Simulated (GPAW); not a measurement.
# Local fields in the dielectric function of BaTiO3 (Pm-3m), part 2 of 2

What do local fields and a kernel do to the response of BaTiO3 (Pm-3m)?

GPAW 26.7.0; PBE and many-body steps on it, plane waves.

So far. Step 3 (RPA response): The static value is 6.11. Step 4 (ALDA response): The static value is 6.19.

### Step 5. RPA response, local-field cutoff (8×8×8 mesh, 85 bands, screening to 15 eV, broadening 0.2 eV)

This step: linear response, RPA, on PBE, plane waves, PAW.

Input file run.py:

```python
import json
import numpy as np
from gpaw.mpi import world
from gpaw.response.df import DielectricFunction

df = DielectricFunction('full.gpw',
    ecut=15,
    nbands=85,
    eta=0.2,
    frequencies={'type': 'nonlinear', 'domega0': 0.05, 'omega2': 10.0},
    intraband=False,
    txt='df.txt')
res = {'optical': {}, 'eels': []}
for d in 'x':
    y0, y = df.get_dielectric_function(direction=d, xc='RPA', filename=None)
    res['optical'][d] = [y0.real, y0.imag, y.real, y.imag]
res['w'] = df.get_frequencies()
for q_c in [[0.5, 0, 0]]:
    res['eels'].append(df.get_eels_spectrum(q_c=q_c, xc='RPA', filename=None))

if world.rank == 0:
    with open('result.json', 'w') as f:
        json.dump(res, f, default=lambda x: x.tolist())
```

Launch:

```
$ mpirun -n 4 gpaw python run.py
```

Numbers of over 12 decimals in the logs are rounded to 6 here.

Output:

```text
Using integrator: PointIntegrator
NonLinearFrequencyDescriptor(from 0.000 to 108.559 eV, 396 points)
Nonperiodic BCs:  [False False False]
Using integrator: PointIntegrator
NonLinearFrequencyDescriptor(from 0.000 to 108.559 eV, 396 points)
Nonperiodic BCs:  [False False False]

Calculating chi0 body with:
    Ground state adapter containing:
    Number of spins: 1
    Number of kpoints: 512
    Number of irreducible kpoints: 35
    Number of completely occupied states: 20
    Number of partially occupied states: 20
    Occupied states memory: 4.21875 M / cpu

    Linear response parametrization:
    q_c: [0.0, 0.0, 0.0]
    Number of frequency points: 396
    Planewave cutoff: 15.0
    Number of bands: 85
    Number of planewaves: 7
    Broadening (eta): 0.2
    comm.size: 4
    kncomm.size: 4
    blockcomm.size: 1

    Memory estimate of potentially large arrays:
        chi0_wGG: 0.296082 M / cpu
Integrating chi0 body.

Symmetries of q_c:
    Direct symmetries (Uq -> q): 48
    Indirect symmetries (TUq -> q): 0
In total 48 allowed symmetries.

  [... matrices ...]
35 groups of equivalent kpoints. 93.1640625% reduction.

Integral kind: spectral function

Calculating chi0 optical extensions with:
    Ground state adapter containing:
    Number of spins: 1
    Number of kpoints: 512
    Number of irreducible kpoints: 35
    Number of completely occupied states: 20
    Number of partially occupied states: 20
    Occupied states memory: 4.21875 M / cpu

    Linear response parametrization:
    Number of frequency points: 396
    Planewave cutoff: 15.0
    Number of bands: 85
    Number of planewaves: 7
    Broadening (eta): 0.2
Integrating chi0 head and wings.

Symmetries of q_c:
    Direct symmetries (Uq -> q): 48
    Indirect symmetries (TUq -> q): 0
In total 48 allowed symmetries.

  [... matrices ...]
35 groups of equivalent kpoints. 93.1640625% reduction.

Integral kind: spectral function wings

Calculating chi0 body with:
    Ground state adapter containing:
    Number of spins: 1
    Number of kpoints: 512
    Number of irreducible kpoints: 35
    Number of completely occupied states: 20
    Number of partially occupied states: 20
    Occupied states memory: 4.21875 M / cpu

    Linear response parametrization:
    q_c: [0.5, 0.0, 0.0]
    Number of frequency points: 396
    Planewave cutoff: 15.0
    Number of bands: 85
    Number of planewaves: 10
    Broadening (eta): 0.2
    comm.size: 4
    kncomm.size: 4
    blockcomm.size: 1

    Memory estimate of potentially large arrays:
        chi0_wGG: 0.604248046875 M / cpu
Integrating chi0 body.

Symmetries of q_c:
    Direct symmetries (Uq -> q): 16
    Indirect symmetries (TUq -> q): 0
In total 16 allowed symmetries.

  [... matrices ...]
75 groups of equivalent kpoints. 85.3515625% reduction.

Integral kind: spectral function
```

It took 9.5 s on 4 MPI ranks of Intel Xeon 6975P-C (Granite Rapids), shared host; peak memory 1.3 GiB; 37 s of CPU time.

This step gave:

```yaml
eps_at_zero_frequency: 6.356
the_same_without_local_fields: 6.377
```

The static value is 6.36.

### Step 6. RPA response, fewer bands (8×8×8 mesh, 25 bands, screening to 50 eV, broadening 0.2 eV)

run.py, as its differences from that of step 5:

```diff
@@ -6,4 +6,4 @@
 df = DielectricFunction('full.gpw',
-    ecut=15,
-    nbands=85,
+    ecut=50,
+    nbands=25,
     eta=0.2,
@@ -17,3 +17,3 @@
 res['w'] = df.get_frequencies()
-for q_c in [[0.5, 0, 0]]:
+for q_c in []:
     res['eels'].append(df.get_eels_spectrum(q_c=q_c, xc='RPA', filename=None))
```

Launch:

```
$ mpirun -n 4 gpaw python run.py
```

Output:

```text
Using integrator: PointIntegrator
NonLinearFrequencyDescriptor(from 0.000 to 64.273 eV, 352 points)
Nonperiodic BCs:  [False False False]
Using integrator: PointIntegrator
NonLinearFrequencyDescriptor(from 0.000 to 64.273 eV, 352 points)
Nonperiodic BCs:  [False False False]

Calculating chi0 body with:
    Ground state adapter containing:
    Number of spins: 1
    Number of kpoints: 512
    Number of irreducible kpoints: 35
    Number of completely occupied states: 20
    Number of partially occupied states: 20
    Occupied states memory: 4.21875 M / cpu

[...]
Ground state adapter containing:
    Number of spins: 1
    Number of kpoints: 512
    Number of irreducible kpoints: 35
    Number of completely occupied states: 20
    Number of partially occupied states: 20
    Occupied states memory: 4.21875 M / cpu

    Linear response parametrization:
    Number of frequency points: 352
    Planewave cutoff: 50.0
    Number of bands: 25
    Number of planewaves: 57
    Broadening (eta): 0.2
Integrating chi0 head and wings.

Symmetries of q_c:
    Direct symmetries (Uq -> q): 48
    Indirect symmetries (TUq -> q): 0
In total 48 allowed symmetries.

  [... matrices ...]
35 groups of equivalent kpoints. 93.1640625% reduction.

Integral kind: spectral function wings
```

Elapsed: 4.5 s, on 4 MPI ranks; peak memory 1.4 GiB.

Numbers from this step:

| Item | Value |
| --- | --- |
| ε at zero frequency | 4.360 |
| the same without local fields | 4.439 |

### Step 7. RPA response, scissors (8×8×8 mesh, 85 bands, screening to 50 eV, broadening 0.2 eV)

run.py, as its differences from that of step 6:

```diff
@@ -7,3 +7,3 @@
     ecut=50,
-    nbands=25,
+    nbands=85,
     eta=0.2,
@@ -11,2 +11,3 @@
     intraband=False,
+    eshift=1.5,
     txt='df.txt')
```

Launch:

```
$ mpirun -n 4 gpaw python run.py
```

Output:

```text
Using integrator: PointIntegrator
NonLinearFrequencyDescriptor(from 0.000 to 108.559 eV, 396 points)
Nonperiodic BCs:  [False False False]
Using integrator: PointIntegrator
NonLinearFrequencyDescriptor(from 0.000 to 108.559 eV, 396 points)
Nonperiodic BCs:  [False False False]

Calculating chi0 body with:
    Ground state adapter containing:
    Number of spins: 1
    Number of kpoints: 512
    Number of irreducible kpoints: 35
    Number of completely occupied states: 20
    Number of partially occupied states: 20
    Occupied states memory: 4.21875 M / cpu

[...]
Ground state adapter containing:
    Number of spins: 1
    Number of kpoints: 512
    Number of irreducible kpoints: 35
    Number of completely occupied states: 20
    Number of partially occupied states: 20
    Occupied states memory: 4.21875 M / cpu

    Linear response parametrization:
    Number of frequency points: 396
    Planewave cutoff: 50.0
    Number of bands: 85
    Number of planewaves: 57
    Broadening (eta): 0.2
Integrating chi0 head and wings.

Symmetries of q_c:
    Direct symmetries (Uq -> q): 48
    Indirect symmetries (TUq -> q): 0
In total 48 allowed symmetries.

  [... matrices ...]
35 groups of equivalent kpoints. 93.1640625% reduction.

Integral kind: spectral function wings
```

The job ended after 7.3 s (4 MPI ranks; peak memory 1.5 GiB).

This step gave:

| Quantity | Value |
| --- | --- |
| ε at zero frequency | 5.063 |
| the same without local fields | 5.271 |

The static value is 5.06.

The ε₂ has structure finer than the step of the table below, so its rows give means over 1 eV, whole bins alone (the curve runs from 0 to 39.8 eV). Peaks (eV: height): xx, no local fields 5.6: 6.94, 10.4: 4.62, 19.8: 4.56, 37.8: 1.23; xx, local fields 5.6: 6.81, 8.6: 4.44, 23.0: 3.22.

RPA, broadening 0.2 eV. ε₂ against photon energy; means over each step:

```
photon energy (eV)  xx, no local fields  xx, local fields
                 1               0.0392            0.0377
                 2                0.103            0.0988
                 3                0.377             0.356
                 4                 2.09              1.94
                 5                 5.21              4.93
                 6                 5.30              5.38
                 7                 2.97              3.11
                 8                 3.43              3.55
                 9                 3.95              4.03
                10                 4.36              4.20
                11                 4.26              3.91
                12                 3.51              3.22
                13                 2.37              2.27
                14                 1.37              1.29
                15                0.907             0.819
                16                 1.05             0.929
                17                 1.54              1.13
                18                 2.27              1.29
                19                 3.18              1.48
                20                 4.34              1.57
                21                 3.12              1.60
                22                 1.73              2.32
                23                 1.19              2.97
                24                 1.01              1.97
                25                0.680              1.13
                26                0.533             0.730
                27                0.479             0.737
                28                0.334             0.518
                29                0.375             0.496
                30                0.369             0.561
                31                0.296             0.407
                32                0.334             0.425
                33                0.339             0.390
                34                0.341             0.329
                35                0.329             0.326
                36                0.423             0.270
                37                0.832             0.270
                38                 1.10             0.286
                39                0.649             0.347
```

### Step 8. RPA response, unknown integration mode (8×8×8 mesh, 85 bands, screening to 30 eV, broadening 0.2 eV)

run.py, as its differences from that of step 7:

```diff
@@ -6,3 +6,3 @@
 df = DielectricFunction('full.gpw',
-    ecut=50,
+    ecut=30,
     nbands=85,
@@ -11,3 +11,3 @@
     intraband=False,
-    eshift=1.5,
+    integrationmode='gaussian',
     txt='df.txt')
```

Launch:

```
$ mpirun -n 4 gpaw python run.py
```

Output:

```text

--- the script ended with ---
ValueError: Integration mode "gaussian" not implemented.
```

It took 13 s on 4 MPI ranks; peak memory 0.63 GiB.

The run stopped with an error after 13 s.

The program's words: ValueError: Integration mode "gaussian" not implemented.

The fault put into this input: unknown integration mode.

### Step 9. The runs together

Times are wall times on 4 MPI ranks of Intel Xeon 6975P-C (Granite Rapids), shared host, good to a factor of about two.

```
                                                                                           run  ε(0)  without local fields   time
                                                                                  RPA response  6.11                  6.38   28 s
                                                                                 ALDA response  6.19                  6.38   12 s
RPA response, local-field cutoff (8×8×8 mesh, 85 bands, screening to 15 eV, broadening 0.2 eV)  6.36                  6.38  9.5 s
       RPA response, fewer bands (8×8×8 mesh, 25 bands, screening to 50 eV, broadening 0.2 eV)  4.36                  4.44  4.5 s
          RPA response, scissors (8×8×8 mesh, 85 bands, screening to 50 eV, broadening 0.2 eV)  5.06                  5.27  7.3 s
```

### Step 10. Outcome

```
RPA response                                                                                   : ε(0) 6.11
ALDA response                                                                                  : ε(0) 6.19
RPA response, local-field cutoff (8×8×8 mesh, 85 bands, screening to 15 eV, broadening 0.2 eV) : ε(0) 6.36
RPA response, fewer bands (8×8×8 mesh, 25 bands, screening to 50 eV, broadening 0.2 eV)        : ε(0) 4.36
RPA response, scissors (8×8×8 mesh, 85 bands, screening to 50 eV, broadening 0.2 eV)           : ε(0) 5.06
```

**Reading.** In the optical limit the electronic ε(0) is 6.11, against 6.38 without local fields. ALDA response: ε(0) = 6.19. RPA response, local-field cutoff (8×8×8 mesh, 85 bands, screening to 15 eV, broadening 0.2 eV): ε(0) = 6.36. RPA response, fewer bands (8×8×8 mesh, 25 bands, screening to 50 eV, broadening 0.2 eV): ε(0) = 4.36. RPA response, scissors (8×8×8 mesh, 85 bands, screening to 50 eV, broadening 0.2 eV): ε(0) = 5.06. ε(0) converges slowly with a Γ-centred mesh, and this one is not shown settled. Unless a shift is named, the levels are those of the density functional, and only a kernel with a long-range part can bind an exciton.

[Paths, hosts, dates, memory and timing lines, banners, echoed tables and standing remarks are left out of the program output.]

[Logs are printed without paths, hosts, clocks, repeated set-up lines and the standing remarks that a program may print on its own settings, such as how far it seeks lower states.]

[Runs of the session that timed out or met a known fault of the program may be left out.]

[Hosts, paths, dates, database ids (printed as entryN), source tags and the programs' standing remarks are cut or masked in the printed files.]
